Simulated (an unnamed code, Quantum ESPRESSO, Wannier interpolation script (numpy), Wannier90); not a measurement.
# Berry curvature and Hall response of MnHg, part 2 of 2

Wanted: a Wannier model of MnHg with spin–orbit coupling, checked against the run, and its Hall response.

Quantum ESPRESSO and Wannier90; PBE, plane waves, spinors with spin–orbit coupling; Wannier interpolation.

So far. Step 2 (SCF on spinors): The run ends ferromagnetic, in the typed pattern.

### Step 9. Berry-phase sums

The Berry curvature peaks sharply where spin–orbit coupling splits states near the Fermi energy, so the sum is repeated on finer meshes, and a temperature smooths the occupation step.

A script takes Wannier90's subspace and gauge as they are, with no iterations of its own, and reads the exact spin matrices. Pairs of states closer than 0.02 eV are damped in the spin and orbital sums (the key broadening serves the optics alone). Meshes are rounded to multiples of the Wannier mesh, and the results are averaged over the point group, which imposes its zeros and equalities. Vectors are given as (σ_yz, σ_zx, σ_xy). The axis is that of the majority spin, which the programs print as a positive magnetization (up less down electrons); the magnetic moment of electrons points against their spin, so papers that count along it give the other sign.

Contents of berry.in:

```
seed = w
model = wannier90
reduce_mesh = true
fermi_energy = 16.70690
temperature = 300
threads = 2
electrons = 19
moments = -0.000 -0.000 3.929  0.000 -0.000 -0.015
meshes = 20 20 20  44 44 44  64 64 64
outer_window = 6.65 51.94
frozen_window = 6.65 19.71
broadening = 0.05
plane = -0.5 -0.5 -0.0  1 0 0  0 1 0
plane_points = 61
node_window = 0.2
node_mesh = 14
```

The run is started by

```console
> python berry.py berry.in
```

Run time: 62 s. Hardware: 2 threads of Intel Xeon 6975P-C (Granite Rapids), shared host; peak memory 0.34 GiB; 1.9 min of CPU time.

Counting electrons on the dense mesh moves the Fermi energy by -69 meV from the typed one; the mesh and smearing of the self-consistent run and the miss of the model all enter. All sums of the script use the moved value.

The model follows the run's bands within 1.5 eV of the Fermi energy to 20 meV r.m.s. and 148 meV at worst, inside the 50 and 400 meV that were set as limits.

On the meshes from coarse to fine the Hall conductivity along the spin axis at 300 K reads -18, 26 and 15 S/cm. The value is small, and the last step changes it by about 11.

On the meshes from coarse to fine the spin Hall component z:xy at 300 K reads 93, 108 and 105 (hbar/e) S/cm. The last step changes it by about 3 %.

T = 300 K, mesh [64, 64, 64]. Anomalous Hall conductivity, xy against shift of the Fermi energy, zero at the neutral filling:

```
shift of the Fermi energy (eV)  anomalous Hall conductivity, xy (S/cm)
                         -1.50                                    -148
                         -1.35                                    -198
                         -1.20                                    -246
                         -1.05                                    -302
                         -0.95                                    -349
                         -0.80                                    -412
                         -0.65                                    -360
                         -0.50                                    -275
                         -0.35                                    -195
                         -0.20                                   -70.3
                         -0.05                                    -0.3
                          0.00                                    14.8
                          0.05                                    25.2
                          0.20                                   -23.8
                          0.35                                    -107
                          0.50                                    -361
                          0.65                                    -378
                          0.80                                     249
                          0.95                                     283
                          1.05                                    83.2
                          1.20                                   -38.2
                          1.35                                    -119
                          1.50                                     387
```

T = 300 K, mesh [64, 64, 64]. Table of spin Hall conductivity, z:xy by shift of the Fermi energy, zero at the neutral filling:

```
shift of the Fermi energy (eV)  spin Hall conductivity, z:xy ((hbar/e) S/cm)
                         -1.50                                           272
                         -1.40                                           224
                         -1.35                                           199
                         -1.25                                           163
                         -1.20                                           163
                         -1.10                                           156
                         -1.00                                           144
                         -0.95                                           134
                         -0.85                                           141
                         -0.75                                           184
                         -0.70                                           191
                         -0.60                                           166
                         -0.55                                           159
                         -0.45                                           158
                         -0.35                                           146
                         -0.30                                           142
                         -0.20                                           130
                         -0.10                                           120
                         -0.05                                           113
                          0.00                                           105
                          0.05                                            93
                          0.10                                          77.5
                          0.20                                          25.1
                          0.30                                         -33.9
                          0.35                                         -40.7
                          0.45                                          -128
                          0.55                                          -184
                          0.60                                          -226
                          0.70                                          -256
                          0.75                                          -218
                          0.85                                          -192
                          0.95                                          -149
                          1.00                                          -140
                          1.10                                         -82.9
                          1.20                                          -6.6
                          1.25                                          60.6
                          1.35                                            16
                          1.40                                         -29.1
                          1.50                                           -30
```

Sign(Ω) log10(1 + |Ω|/Å²), Ω along z of the filled states over k along [1.0, 0.0, 0.0] and k along [0.0, 1.0, 0.0].

Values, 12 rows by 16 columns, each cell a mean:
```
-0.65 -0.32 -0.12 -0.12  0.00 -0.02 -0.03 -0.02 -0.02 -0.03 -0.02  0.00 -0.11 -0.12 -0.32 -0.65
-0.19 -0.20 -0.26 -0.23 -0.08 -0.06 -0.05 -0.05 -0.05 -0.05 -0.06 -0.08 -0.23 -0.26 -0.20 -0.19
-0.10 -0.17 -0.24 -0.05 -0.08 -0.15 -0.12 -0.11 -0.11 -0.12 -0.15 -0.08 -0.05 -0.24 -0.16 -0.10
 0.00 -0.02 -0.14 -0.07 -0.53 -0.35 -0.03  0.07  0.07 -0.03 -0.35 -0.54 -0.07 -0.14 -0.03  0.00
-0.02 -0.04 -0.09 -0.13 -0.22  0.04  0.04  0.04  0.04  0.04  0.04 -0.21 -0.13 -0.09 -0.04 -0.02
-0.02 -0.03 -0.07 -0.12  0.06  0.05  0.04  0.03  0.03  0.04  0.05  0.06 -0.11 -0.07 -0.03 -0.02
-0.02 -0.03 -0.07 -0.12  0.06  0.05  0.04  0.03  0.03  0.04  0.05  0.06 -0.11 -0.07 -0.03 -0.02
-0.02 -0.04 -0.09 -0.13 -0.23  0.04  0.04  0.04  0.04  0.04  0.04 -0.22 -0.13 -0.09 -0.04 -0.02
 0.00 -0.02 -0.14 -0.07 -0.54 -0.34 -0.02  0.07  0.07 -0.02 -0.35 -0.55 -0.07 -0.14 -0.03  0.00
-0.10 -0.16 -0.24 -0.05 -0.09 -0.15 -0.11 -0.11 -0.11 -0.11 -0.15 -0.09 -0.05 -0.24 -0.16 -0.10
-0.19 -0.20 -0.26 -0.23 -0.08 -0.06 -0.05 -0.05 -0.05 -0.05 -0.06 -0.08 -0.23 -0.26 -0.20 -0.19
-0.65 -0.32 -0.12 -0.11  0.00 -0.02 -0.03 -0.02 -0.02 -0.03 -0.02  0.00 -0.11 -0.12 -0.32 -0.65
```
Columns: k along [1.0, 0.0, 0.0] from -0.5 to 0.5; rows upwards: k along [0.0, 1.0, 0.0] from -0.5 to 0.5.

Touching points found near the Fermi energy:

```
     k1       k2       k3  lower band of the model  E - EF (eV)  Chern number (0: line or unresolved)
 0.1182   0.1648   0.1634                       18        0.176                                     0
-0.2761    0.088        0                       19        0.174                                     0
 0.0831  -0.2753        0                       19        0.174                                     0
 0.1224  -0.1687   -0.167                       18        0.166                                     0
-0.2736  -0.0712        0                       19        0.171                                     0
-0.0786  -0.2746        0                       19        0.173                                     0
 0.2853   0.1331        0                       19        0.175                                     0
-0.1646  -0.1181  -0.1631                       18        0.176                                     0
 0.1433   0.2881        0                       19        0.171                                     0
-0.2698   0.0271        0                       19        0.166                                     0
  0.046   -0.271        0                       19        0.168                                     0
 0.2967   0.1703        0                       19        0.151                                     0
 0.1734   0.2978        0                       19        0.145                                     0
      0        0  -0.2614                       19        0.154                                    -1
 0.1686  -0.1224   0.1669                       18        0.166                                     0
 0.2865  -0.1375        0                       19        0.174                                     0
 -0.106   0.2793        0                       19        0.176                                     0
 0.2743   0.0762        0                       19        0.173                                     0
  0.034   0.2701        0                       19        0.167                                     0
 0.2814   0.1167        0                       19        0.177                                     0
 0.0522   0.2715        0                       19        0.169                                     0
 0.2867   0.1382        0                       19        0.174                                     0
 0.0976   0.2777        0                       19        0.175                                     0
-0.1305   0.2847        0                       19        0.174                                     0
 0.2876  -0.1417        0                       19        0.173                                     0
      0        0   0.2614                       19        0.154                                     1
```

Lorentzian half width 0.05 eV; sound only where both levels lie in the frozen window. Table of interband conductivity by photon energy:

```
photon energy (eV)  Re xx = Re yy (S/cm)  Re zz (S/cm)  Re xy (S/cm)  Im xy (S/cm)
            0.0000                  1594          1329            -6             0
            0.2500                  4382          6257          -164           -13
            0.5000                  1991          2294           -92          -143
            0.7500                  2452          2638            -4           -45
            1.0000                  2396          2526           -17           -56
            1.2500                  2343          2409             4           -28
            1.5000                  2667          2677             9           -30
            1.7500                  3103          3100             2           101
            2.0000                  3478          3492          -135             1
            2.2500                  3651          3592          -153           -93
            2.5000                  3583          3460           -86          -220
            2.7500                  3604          3503            10          -195
            3.0000                  3905          3865            83           -88
            3.2500                  4618          4785           127          -100
            3.5000                  5434          5305            42          -165
            3.7500                  5104          5134           -27           -51
            4.0000                  5139          5046           143          -143
            4.2500                  6403          6645           -67            62
            4.5000                  8453          8520           -16          -467
            4.7500                  8227          7863           449          -283
            5.0000                  5560          5901           376           144
            5.2500                  4310          4272           212           189
            5.5000                  3569          3525            54           122
            5.7500                  3052          3014            57            55
            6.0000                  3081          3050            91            13
```

### Step 10. Spin Hall conductivity by postw90

postw90 gives one component by its own formula, as a check of size and sign.

Contents of w.win:

```
(the same file with)
berry = true
berry_task = shc
shc_method = qiao
berry_kmesh = 12 12 12
shc_alpha = 1
shc_beta = 2
shc_gamma = 3
kubo_adpt_smr = false
kubo_smr_fixed_en_width = 0.05
fermi_energy_min = 15.7069
fermi_energy_max = 17.7069
fermi_energy_step = 0.1
```

The run is started by

```console
> OMP_NUM_THREADS=1 mpirun -n 2 postw90.x w > shc.out
```

T = 0 K, mesh [12, 12, 12]. The spin Hall conductivity, z:xy by shift of the Fermi energy, zero at the Fermi energy typed for the model:

```
shift of the Fermi energy (eV)  spin Hall conductivity, z:xy ((hbar/e) S/cm)
                        -1.000                                          36.8
                        -0.900                                          1274
                        -0.800                                           263
                        -0.700                                           154
                        -0.600                                           116
                        -0.500                                           152
                        -0.400                                          90.8
                        -0.300                                          1217
                        -0.200                                           -69
                        -0.100                                          -7.3
                         0.000                                         -49.6
                         0.100                                           193
                         0.200                                          -527
                         0.300                                         -98.9
                         0.400                                           650
                         0.500                                           -45
                         0.600                                         -85.2
                         0.700                                          -107
                         0.800                                            47
                         0.900                                         -60.8
                         1.000                                           -61
```

The scan is centred on the Fermi energy typed for the model. At zero temperature and on this coarse mesh it is a rough check: at zero shift it gives -49.6, and the dense sum at 300 K gave 105 for this component, at a Fermi energy moved by -69 meV. The two also damp close pairs of states differently (0.05 and 0.02 eV), which matters where spin–orbit splittings are that small.

### Step 11. What came out

```json
{
 "state": "ferromagnetic",
 "anomalous Hall conductivity at 300 K (yz, zx, xy)": "0, 0, 15 S/cm",
 "anomalous Nernst conductivity at 300 K": "0, 0, -0.17 A/(m K), in doubt",
 "spin Hall conductivity z:xy (spin:current,field) at 300 K": "105 (hbar/e) S/cm",
 "Wannier functions": "36, miss along the path 20 meV r.m.s. near the Fermi energy"
}
```

At 300 K the intrinsic Hall conductivity along the spin axis is 15 S/cm. The spin Hall conductivity z:xy is 105 (hbar/e) S/cm. Within ±1.0 eV this spin Hall component is largest in size, about -256, with the Fermi energy shifted by 0.70 eV, and it changes sign in that range; away from zero shift the mesh wasn't checked. In doubt: the Nernst value (not converged in the mesh). A shift of the Fermi energy by ±0.1 eV moves the largest component between -19.4 and 33 S/cm, so doping, disorder or another functional can change it much. The curvature on the map reaches about 39 Å². The search found 2 touching points with a Chern number within 0.2 eV of the Fermi energy; their charges sum to +0. In the results only the spin Hall component with the spin along the moments is given; where spin–orbit splittings are small, it also hangs on the damping of close pairs (0.02 eV here). Only the intrinsic part is computed; wherever there are carriers, scattering adds side-jump and skew parts of either sign. The typed magnetic state was kept; it was not shown to be the lowest, and a real sample may order otherwise.

[Logs and program files are shortened in this print: banners, set-up blocks, solver, clock and traceback lines can be left out without a mark of their own.]

[Logs are printed without paths, hosts, clocks, repeated set-up lines and the standing remarks that a program may print on its own settings, such as how far it seeks lower states.]

[Hosts, paths, dates, database ids (printed as entryN), source tags and the programs' standing remarks are cut or masked in the printed files.]

[Where a cell is said to come from a database of computed structures, the database is the Materials Project.]

[Lattice constants of own cells that a recipe calls measured were typed without a cited source.]

[This study's Quantum ESPRESSO runs used version 7.5.]
